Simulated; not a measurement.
# NiS in P6_3/mmc, not its usual structure: which magnetic order is lowest

A self-consistent run ends on one state, which hangs on the start. Several orders of NiS in P6_3/mmc, not its usual structure are therefore started and their energies compared.

Method: LDA with U = 4.8 eV on Ni d; plane-wave spin-polarised DFT, collinear, default PAW files, self-consistent single point.

Report form: the programs' logs are mostly left out.

The database entry behind the starting cell differs from later determinations by our own check (about 0.4 % short), so it need not match the best structure at ambient conditions.

In doubt: warnings of the run leave room for a lower electronic state (step 3), so energies may not be the lowest and differences between runs may mislead.

**1. The starting structure**

The structure is hexagonal, space group P6_3/mmc (No. 194). Conventional cell: a = 3.425 Å, b = 3.425 Å, c = 5.340 Å, α = 90.00°, β = 90.00°, γ = 120.00°. Nearest to Ni lie 6 S at 2.39 Å and 2 Ni at 2.67 Å. S has 6 Ni at 2.39 Å nearest. Farther neighbours and most contacts between anions are not listed.

**2. Start 1: ferro ++**

The first start has every moment pointing the same way.

input.yaml

```yaml
crystal:
  lattice:
    - [3.425, 0.0, 0.0]
    - [-1.7125, 2.966137008, 0.0]
    - [0.0, 0.0, 5.34]
  atoms:
    - { symbol: Ni, position: [0.0, 0.0, 0.0], spin: 2.0 }
    - { symbol: Ni, position: [0.0, 0.0, 0.5], spin: 2.0 }
    - { symbol: S, position: [0.3333333333, 0.6666666667, 0.25] }
    - { symbol: S, position: [0.6666666667, 0.3333333333, 0.75] }
magnetization:
  spin_polarized: true
kpoints:
  mp_grid: { grid: [10, 10, 6] }
hamiltonian:
  xc: lda
  hubbard: { sites: [{ species: Ni, l: d, u_eff: 4.8 }] }
scf:
  occupations: { method: fermi_dirac, width: 0.1 }
checkpoint:
  write: ground.run
  compress: false
  write_wavefunctions: false
  write_every: 100000
```

On the command line:

```bash
> dft run input.yaml --threads 2 --pin off --max-ram 5120MiB --backend cpu --events-out ev --progress --plain --runs-dir out
```

The job ended after 9.1 min (2 threads of Arm Neoverse V1, shared host; peak memory 3 GiB).

The run was cut off at its time limit.

The program's message: “Error: SIGTERM received: cancelled by the caller after 55 completed SCF iterations”

**3. Order 2, typed as antiferro q=(0,1/2,0) +−+−**

Wavevectors q are in fractions of the reciprocal vectors of the first cell as typed.

Now an order with opposed moments, at the same cutoff and smearing.

The cell is doubled to 8 atoms to hold this order.

input.yaml, the sections that differ from step 2:

```yaml
crystal:
  lattice:
    - [3.425, 0.0, 0.0]
    - [-3.425, 5.932274016, 0.0]
    - [0.0, 0.0, 5.34]
  atoms:
    - { symbol: Ni, position: [0.0, 0.0, 0.0], spin: 2.0 }
    - { symbol: Ni, position: [0.0, 0.5, 0.0], spin: -2.0 }
    - { symbol: Ni, position: [0.0, 0.0, 0.5], spin: 2.0 }
    - { symbol: Ni, position: [0.0, 0.5, 0.5], spin: -2.0 }
    - { symbol: S, position: [0.3333333333, 0.3333333334, 0.25] }
    - { symbol: S, position: [0.3333333333, 0.8333333333, 0.25] }
    - { symbol: S, position: [0.6666666667, 0.1666666666, 0.75] }
    - { symbol: S, position: [0.6666666667, 0.6666666666, 0.75] }
kpoints:
  mp_grid: { grid: [10, 5, 6] }
# magnetization, hamiltonian, scf, checkpoint: as in step 2
```

Wall time 5.4 min (2 threads); peak memory 1.8 GiB; 11 min of CPU time.

Site moment by atom:

```
atom  site moment (μB)
 Ni1              1.07
 Ni2             -1.07
 Ni3              1.07
 Ni4             -1.07
  S5             -0.07
  S6              0.07
  S7              0.07
  S8             -0.07
```

The run ends antiferromagnetic, with moments up to 1.07 μB.

**4. Order 3, typed as antiferro q=(0,1/2,0) +−−+**

The density is converged from the given moments; the state reached depends on that start.

The shells start from the occupation matrices of the lowest run so far, in the hope that the orders share one orbital state.

This order needs a doubled cell of 8 atoms.

input.yaml

```yaml
crystal:
  lattice:
    - [3.425, 0.0, 0.0]
    - [-3.425, 5.932274016, 0.0]
    - [0.0, 0.0, 5.34]
  atoms:
    - { symbol: Ni, position: [0.0, 0.0, 0.0], spin: 2.0 }
    - { symbol: Ni, position: [0.0, 0.5, 0.0], spin: -2.0 }
    - { symbol: Ni, position: [0.0, 0.0, 0.5], spin: -2.0 }
    - { symbol: Ni, position: [0.0, 0.5, 0.5], spin: 2.0 }
    - { symbol: S, position: [0.3333333333, 0.3333333334, 0.25] }
    - { symbol: S, position: [0.3333333333, 0.8333333333, 0.25] }
    - { symbol: S, position: [0.6666666667, 0.1666666666, 0.75] }
    - { symbol: S, position: [0.6666666667, 0.6666666666, 0.75] }
magnetization:
  spin_polarized: true
kpoints:
  mp_grid: { grid: [10, 5, 6] }
hamiltonian:
  xc: lda
  hubbard:
    occupation_matrices:
      a0_more:
        matrix:
          - [0.9836, 0.0, -0.0011, -0.0004, 0.0]
          - [0.0, 0.9666, 0.0, 0.0, -0.0137]
          - [-0.0011, 0.0, 0.9773, -0.0084, 0.0]
          - [-0.0004, 0.0, -0.0084, 0.9779, 0.0]
          - [0.0, -0.0137, 0.0, 0.0, 0.9761]
      a0_less:
        matrix:
          - [0.9759, 0.0, -0.0138, -0.0114, 0.0]
          - [0.0, 0.6705, 0.0, 0.0, -0.2166]
          - [-0.0138, 0.0, 0.6125, -0.2901, 0.0]
          - [-0.0114, 0.0, -0.2901, 0.7508, 0.0]
          - [0.0, -0.2166, 0.0, 0.0, 0.8284]
      a1_more:
        matrix:
          - [0.9836, 0.0, 0.0011, -0.0004, 0.0]
          - [0.0, 0.9666, 0.0, 0.0, 0.0137]
          - [0.0011, 0.0, 0.9773, 0.0084, 0.0]
          - [-0.0004, 0.0, 0.0084, 0.9779, 0.0]
          - [0.0, 0.0137, 0.0, 0.0, 0.9761]
      a1_less:
        matrix:
          - [0.9759, 0.0, 0.0138, -0.0114, 0.0]
          - [0.0, 0.6705, 0.0, 0.0, 0.2166]
          - [0.0138, 0.0, 0.6125, 0.2901, 0.0]
          - [-0.0114, 0.0, 0.2901, 0.7508, 0.0]
          - [0.0, 0.2166, 0.0, 0.0, 0.8284]
    sites:
      - { site: 0, l: d, u_eff: 4.8, starting_ns: [{ spin: up, occupation_matrix: a0_more }, { spin: down, occupation_matrix: a0_less }] }
      - { site: 1, l: d, u_eff: 4.8, starting_ns: [{ spin: up, occupation_matrix: a0_less }, { spin: down, occupation_matrix: a0_more }] }
      - { site: 2, l: d, u_eff: 4.8, starting_ns: [{ spin: up, occupation_matrix: a1_less }, { spin: down, occupation_matrix: a1_more }] }
      - { site: 3, l: d, u_eff: 4.8, starting_ns: [{ spin: up, occupation_matrix: a1_more }, { spin: down, occupation_matrix: a1_less }] }
scf:
  occupations: { method: fermi_dirac, width: 0.1 }
  lower_state_search: "off"
checkpoint:
  write: ground.run
  compress: false
  write_wavefunctions: false
  write_every: 100000
```

Wall time 28 s (2 threads); peak memory 0.96 GiB.

Site moment by atom:

```
atom  site moment (μB)
 Ni1              1.14
 Ni2             -1.14
 Ni3             -1.14
 Ni4              1.14
  S5              0.00
  S6              0.00
  S7              0.00
  S8              0.00
```

The run ends antiferromagnetic, with moments up to 1.14 μB.

**5. Start 4: antiferro +−**

The shells start from the occupation matrices of the lowest run so far, in the hope that the orders share one orbital state.

input.yaml

```yaml
crystal:
  lattice:
    - [3.425, 0.0, 0.0]
    - [-1.7125, 2.966137008, 0.0]
    - [0.0, 0.0, 5.34]
  atoms:
    - { symbol: Ni, position: [0.0, 0.0, 0.0], spin: 2.0 }
    - { symbol: Ni, position: [0.0, 0.0, 0.5], spin: -2.0 }
    - { symbol: S, position: [0.3333333333, 0.6666666667, 0.25] }
    - { symbol: S, position: [0.6666666667, 0.3333333333, 0.75] }
magnetization:
  spin_polarized: true
kpoints:
  mp_grid: { grid: [10, 10, 6] }
hamiltonian:
  xc: lda
  hubbard:
    occupation_matrices:
      a0_more:
        matrix:
          - [0.9836, 0.0, -0.0011, -0.0004, 0.0]
          - [0.0, 0.9666, 0.0, 0.0, -0.0137]
          - [-0.0011, 0.0, 0.9773, -0.0084, 0.0]
          - [-0.0004, 0.0, -0.0084, 0.9779, 0.0]
          - [0.0, -0.0137, 0.0, 0.0, 0.9761]
      a0_less:
        matrix:
          - [0.9759, 0.0, -0.0138, -0.0114, 0.0]
          - [0.0, 0.6705, 0.0, 0.0, -0.2166]
          - [-0.0138, 0.0, 0.6125, -0.2901, 0.0]
          - [-0.0114, 0.0, -0.2901, 0.7508, 0.0]
          - [0.0, -0.2166, 0.0, 0.0, 0.8284]
      a1_more:
        matrix:
          - [0.9836, 0.0, 0.0011, -0.0004, 0.0]
          - [0.0, 0.9666, 0.0, 0.0, 0.0137]
          - [0.0011, 0.0, 0.9773, 0.0084, 0.0]
          - [-0.0004, 0.0, 0.0084, 0.9779, 0.0]
          - [0.0, 0.0137, 0.0, 0.0, 0.9761]
      a1_less:
        matrix:
          - [0.9759, 0.0, 0.0138, -0.0114, 0.0]
          - [0.0, 0.6705, 0.0, 0.0, 0.2166]
          - [0.0138, 0.0, 0.6125, 0.2901, 0.0]
          - [-0.0114, 0.0, 0.2901, 0.7508, 0.0]
          - [0.0, 0.2166, 0.0, 0.0, 0.8284]
    sites:
      - { site: 0, l: d, u_eff: 4.8, starting_ns: [{ spin: up, occupation_matrix: a0_more }, { spin: down, occupation_matrix: a0_less }] }
      - { site: 1, l: d, u_eff: 4.8, starting_ns: [{ spin: up, occupation_matrix: a1_less }, { spin: down, occupation_matrix: a1_more }] }
scf:
  occupations: { method: fermi_dirac, width: 0.1 }
  lower_state_search: "off"
checkpoint:
  write: ground.run
  compress: false
  write_wavefunctions: false
  write_every: 100000
```

The job ended after 28 s (2 threads; peak memory 0.77 GiB).

The run ends antiferromagnetic, with moments up to 1.12 μB.

**6. Run 5 (antiferro q=(0,1/2,0) +−+−)**

The same order again, its shells started from the orbital state of the lowest run.

input.yaml

```yaml
crystal:
  lattice:
    - [3.425, 0.0, 0.0]
    - [-3.425, 5.932274016, 0.0]
    - [0.0, 0.0, 5.34]
  atoms:
    - { symbol: Ni, position: [0.0, 0.0, 0.0], spin: 2.0 }
    - { symbol: Ni, position: [0.0, 0.5, 0.0], spin: -2.0 }
    - { symbol: Ni, position: [0.0, 0.0, 0.5], spin: 2.0 }
    - { symbol: Ni, position: [0.0, 0.5, 0.5], spin: -2.0 }
    - { symbol: S, position: [0.3333333333, 0.3333333334, 0.25] }
    - { symbol: S, position: [0.3333333333, 0.8333333333, 0.25] }
    - { symbol: S, position: [0.6666666667, 0.1666666666, 0.75] }
    - { symbol: S, position: [0.6666666667, 0.6666666666, 0.75] }
magnetization:
  spin_polarized: true
kpoints:
  mp_grid: { grid: [10, 5, 6] }
hamiltonian:
  xc: lda
  hubbard:
    occupation_matrices:
      a0_more:
        matrix:
          - [0.9858, 0.0, 0.0, 0.0, 0.0]
          - [0.0, 0.9755, 0.0, 0.0, -0.0067]
          - [0.0, 0.0, 0.9755, -0.0067, 0.0]
          - [0.0, 0.0, -0.0067, 0.9812, 0.0]
          - [0.0, -0.0067, 0.0, 0.0, 0.9812]
      a0_less:
        matrix:
          - [0.978, 0.0, 0.0, 0.0, 0.0]
          - [0.0, 0.6096, 0.0, 0.0, -0.2615]
          - [0.0, 0.0, 0.6096, -0.2615, 0.0]
          - [0.0, 0.0, -0.2615, 0.8001, 0.0]
          - [0.0, -0.2615, 0.0, 0.0, 0.8001]
      a1_more:
        matrix:
          - [0.9858, 0.0, 0.0, 0.0, 0.0]
          - [0.0, 0.9755, 0.0, 0.0, 0.0067]
          - [0.0, 0.0, 0.9755, 0.0067, 0.0]
          - [0.0, 0.0, 0.0067, 0.9812, 0.0]
          - [0.0, 0.0067, 0.0, 0.0, 0.9812]
      a1_less:
        matrix:
          - [0.978, 0.0, 0.0, 0.0, 0.0]
          - [0.0, 0.6096, 0.0, 0.0, 0.2615]
          - [0.0, 0.0, 0.6096, 0.2615, 0.0]
          - [0.0, 0.0, 0.2615, 0.8001, 0.0]
          - [0.0, 0.2615, 0.0, 0.0, 0.8001]
    sites:
      - { site: 0, l: d, u_eff: 4.8, starting_ns: [{ spin: up, occupation_matrix: a0_more }, { spin: down, occupation_matrix: a0_less }] }
      - { site: 1, l: d, u_eff: 4.8, starting_ns: [{ spin: up, occupation_matrix: a0_less }, { spin: down, occupation_matrix: a0_more }] }
      - { site: 2, l: d, u_eff: 4.8, starting_ns: [{ spin: up, occupation_matrix: a1_more }, { spin: down, occupation_matrix: a1_less }] }
      - { site: 3, l: d, u_eff: 4.8, starting_ns: [{ spin: up, occupation_matrix: a1_less }, { spin: down, occupation_matrix: a1_more }] }
scf:
  occupations: { method: fermi_dirac, width: 0.1 }
  lower_state_search: "off"
checkpoint:
  write: ground.run
  compress: false
  write_wavefunctions: false
  write_every: 100000
```

It took 66 s on 2 threads; peak memory 1 GiB.

The run ends antiferromagnetic, with moments up to 1.07 μB.

It ends on the same state as the earlier run of this order.

**7. Order 6, typed as antiferro q=(0,1/2,0) +−−+**

The same order again, its shells started from the orbital state of the lowest run.

input.yaml, as its differences from that of step 6:

```diff
@@ -8,4 +8,4 @@
     - { symbol: Ni, position: [0.0, 0.5, 0.0], spin: -2.0 }
-    - { symbol: Ni, position: [0.0, 0.0, 0.5], spin: 2.0 }
-    - { symbol: Ni, position: [0.0, 0.5, 0.5], spin: -2.0 }
+    - { symbol: Ni, position: [0.0, 0.0, 0.5], spin: -2.0 }
+    - { symbol: Ni, position: [0.0, 0.5, 0.5], spin: 2.0 }
     - { symbol: S, position: [0.3333333333, 0.3333333334, 0.25] }
@@ -53,4 +53,4 @@
       - { site: 1, l: d, u_eff: 4.8, starting_ns: [{ spin: up, occupation_matrix: a0_less }, { spin: down, occupation_matrix: a0_more }] }
-      - { site: 2, l: d, u_eff: 4.8, starting_ns: [{ spin: up, occupation_matrix: a1_more }, { spin: down, occupation_matrix: a1_less }] }
-      - { site: 3, l: d, u_eff: 4.8, starting_ns: [{ spin: up, occupation_matrix: a1_less }, { spin: down, occupation_matrix: a1_more }] }
+      - { site: 2, l: d, u_eff: 4.8, starting_ns: [{ spin: up, occupation_matrix: a1_less }, { spin: down, occupation_matrix: a1_more }] }
+      - { site: 3, l: d, u_eff: 4.8, starting_ns: [{ spin: up, occupation_matrix: a1_more }, { spin: down, occupation_matrix: a1_less }] }
 scf:
```

Run time: 31 s. Hardware: 2 threads; peak memory 0.98 GiB.

The run ends antiferromagnetic, with moments up to 1.14 μB.

It ends on the same state as the earlier run of this order.

**8. Energies of the orders**

Lowest of the starts tried; no proof of the ground state. Ranking, by row:

```
               typed order        final state  order kept  energy over the lowest (meV an atom)  energy (meV a magnetic atom)  largest moment (μB)  net moment (μB a cell)  atoms
              antiferro +-  antiferromagnetic         yes                                     0                             0                1.115                       0      4
antiferro q=(0,1/2,0) +-+-  antiferromagnetic         yes                                 55.74                         111.5                1.067                       0      8
antiferro q=(0,1/2,0) +--+  antiferromagnetic         yes                                 75.84                         151.7                1.137                       0      8
```

**9. Against a Heisenberg model**

Couplings from a run on the lowest state (constrained moments), for some of the shells:

```
 pair  distance (Å)  mean J (meV)  range within the shell (meV)
Ni–Ni          2.67         -6.83                             0
Ni–Ni          3.42          2.14                             0
Ni–Ni          4.34         -5.71                             0
Ni–Ni          5.34        -0.245                             0
Ni–Ni          5.93        -0.101                             0
Ni–Ni          6.34         0.482                             0
Ni–Ni          6.51       -0.0250                             0
Ni–Ni          6.85        -0.348                             0
Ni–Ni          7.98        -0.642                           2.4
```

With E = −Σ J e·e over ordered pairs, summed pair by pair out to 10.54 Å, the orders cost (meV a magnetic atom):

```
               typed order  self-consistent  from the couplings
              antiferro +-              0.0                 0.0
antiferro q=(0,1/2,0) +-+-            111.5                89.8
antiferro q=(0,1/2,0) +--+            151.7               105.5
```

**10. Outcome**

```json
{"lowest state found": "antiferromagnetic (typed antiferro +−)", "largest site moment in that state": "1.12 μB", "net moment a cell in that state": "0 μB", "next state": "antiferromagnetic, 111 meV a magnetic atom higher"}
```

**Reading.** Of the runs that finished, the antiferromagnetic state from the start «antiferro +−» lies lowest, with moments up to 1.12 μB, 111 meV a magnetic atom below the next, another antiferromagnetic state. The couplings rank the orders as the self-consistent runs do; the largest miss is 46.2 meV, on an order at 152 meV. Not in the ranking, since the run did not finish: «ferro ++».

Caveats: Only free energies at a smearing of 0.1 eV are compared; with states at the Fermi level the differences shift at zero width. Only the starts of this study were tried; further patterns, canted and longer-period orders are not in the ranking. The cell is a database entry; whether it is the phase that this substance takes at low temperature was not checked, so the results belong to this structure alone. The program's own search for lower states was off in the run that this rests on.

[Logs and program files are shortened in this print: banners, set-up blocks, solver, clock and traceback lines can be left out without a mark of their own.]

[Logs are printed without paths, hosts, clocks, repeated set-up lines and the standing remarks that a program may print on its own settings, such as how far it seeks lower states.]

[Hosts, paths, dates, database ids (printed as entryN), source tags and the programs' standing remarks are cut or masked in the printed files.]

[Where a cell is said to come from a database of computed structures, the database is the Materials Project.]
